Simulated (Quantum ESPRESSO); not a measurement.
Consider LaTiO3 (Pm-3m).

```
La Ti O
1.0
     3.92000    0.00000    0.00000
     0.00000    3.92000    0.00000
     0.00000    0.00000    3.92000
La Ti O
1 1 3
Cartesian
  0.0000 0.0000 0.0000
  1.9600 1.9600 1.9600
  1.9600 0.0000 1.9600
  0.0000 1.9600 1.9600
  1.9600 1.9600 0.0000
```

Absorber: atom 3, with 2 Ti at 1.96 Å (linear, site symmetry 4/mmm). Method: Quantum ESPRESSO XSpectra, PBEsol, excited-electron core hole (neutral cell), 10-atom cell with 5.5 Å between holes, 8×8×8 k points, dipole transitions, Lorentzian half width 0.3 eV up to 4 eV, rising linearly to 2.5 eV at 25 eV, without spin-orbit coupling.

**Question.** Where do the maxima of the O K edge fall?

Main maxima up to 24 eV above the zero (height): 0.4 eV (1.82), 1.2 eV (1.67), 2.7 eV (2.02) and 11.5 eV (1.28). A K edge sees empty p states; the first features are O p mixed into the empty d states of the Ti neighbours, and the broad ones above probably into the cations' higher empty bands. The total-energy difference is 537.44 eV. One term is added: -8.91 eV, since the hole is spin-paired here and a spin-polarised one costs that much less in the free atom (computed apart). The photon energy is then 528.53 eV. The functional leaves an error in such absolute values: in the free atom PBEsol prices this hole 2.1 eV below PBE (computed apart), and PBE is itself good to a few eV.

The O K spectrum (energy from the energy zero of the input (xe0, at the border of filled and empty states); intensity scaled to a mean of 1 over the first 20 eV; the points at xe0, where the cut of filled states can leave a spike, are interpolated):

| E (eV) | intensity |
| --- | --- |
| -2.0 | 0.07 |
| -1.5 | 0.10 |
| -1.0 | 0.16 |
| -0.5 | 0.32 |
| 0.0 | 1.07 |
| 0.5 | 1.79 |
| 1.0 | 1.61 |
| 1.5 | 1.39 |
| 2.0 | 1.46 |
| 2.5 | 1.97 |
| 3.0 | 1.97 |
| 3.5 | 1.65 |
| 4.0 | 1.21 |
| 4.5 | 0.99 |
| 5.0 | 0.92 |
| 5.5 | 0.70 |
| 6.0 | 0.52 |
| 6.5 | 0.49 |
| 7.0 | 0.54 |
| 7.5 | 0.62 |
| 8.0 | 0.66 |
| 8.5 | 0.70 |
| 9.0 | 0.80 |
| 9.5 | 0.93 |
| 10.0 | 1.06 |
| 10.5 | 1.17 |
| 11.0 | 1.25 |
| 11.5 | 1.28 |
| 12.0 | 1.25 |
| 12.5 | 1.19 |
| 13.0 | 1.12 |
| 13.5 | 1.02 |
| 14.0 | 0.91 |
| 14.5 | 0.81 |
| 15.0 | 0.75 |
| 15.5 | 0.71 |
| 16.0 | 0.71 |
| 16.5 | 0.70 |
| 17.0 | 0.71 |
| 17.5 | 0.71 |
| 18.0 | 0.71 |
| 18.5 | 0.70 |
| 19.0 | 0.68 |
| 19.5 | 0.65 |
| 20.0 | 0.62 |
| 20.5 | 0.59 |
| 21.0 | 0.57 |
| 21.5 | 0.55 |
| 22.0 | 0.53 |
| 22.5 | 0.52 |
| 23.0 | 0.52 |
| 23.5 | 0.53 |
| 24.0 | 0.54 |
| 24.5 | 0.56 |
| 25.0 | 0.58 |
| 25.5 | 0.61 |
| 26.0 | 0.64 |
| 26.5 | 0.67 |
| 27.0 | 0.70 |
| 27.5 | 0.73 |
| 28.0 | 0.75 |
| 28.5 | 0.76 |
| 29.0 | 0.76 |
| 29.5 | 0.76 |
| 30.0 | 0.76 |
| 30.5 | 0.75 |
| 31.0 | 0.75 |
| 31.5 | 0.74 |
| 32.0 | 0.73 |

The primitive cell holds an odd number of electrons, so a spin-paired run has to come out metallic; that is right for a metal, but some such compounds are magnetic or distorted insulators. The holes are only 5.5 Å apart, so the shape is probably not converged with cell size; no larger cell was run here. The structure is a published determination, not relaxed.

Measured cost of the runs behind these results (PBEsol, LaTiO3, cutoff 75 Ry), on shared hosts:

| program | run | atoms | k-mesh | core hole | hardware | wall time |
| --- | --- | --- | --- | --- | --- | --- |
| Quantum ESPRESSO's pw.x | SCF | 5 | 7×7×7 | – | 4 MPI ranks of Intel Xeon 6975P-C (Granite Rapids) | 44 s |
| Quantum ESPRESSO's pw.x | SCF | 10 | 7×7×7 | XCH | 4 MPI ranks of Intel Xeon 6975P-C (Granite Rapids) | 3.1 min |
| Quantum ESPRESSO's xspectra.x | a stored spectrum broadened anew | 10 | 8×8×8 | XCH | 1 thread of Intel Xeon 6975P-C (Granite Rapids) | 10 s |

Each time is that of one step. Some steps read the files of earlier runs, which need not all be listed here.

[Banner, clock and machine lines of the logs are left out without a mark of their own.]

[Logs are printed without paths, hosts, clocks, repeated set-up lines and the standing remarks that a program may print on its own settings, such as how far it seeks lower states.]

[Hosts, paths, dates, database ids (printed as entryN), source tags and the programs' standing remarks are cut or masked in the printed files.]

[Lists of maxima count a maximum above −3 eV only where it reaches 4 % of the highest in the window and stands out from its surroundings by 2 % of it (1.5 % where it reaches 55 %); shoulders and weaker maxima are passed over, and of the rest the first, up to two pre-edge ones and the few strongest are named.]

[This study's Quantum ESPRESSO runs used version 7.5.]
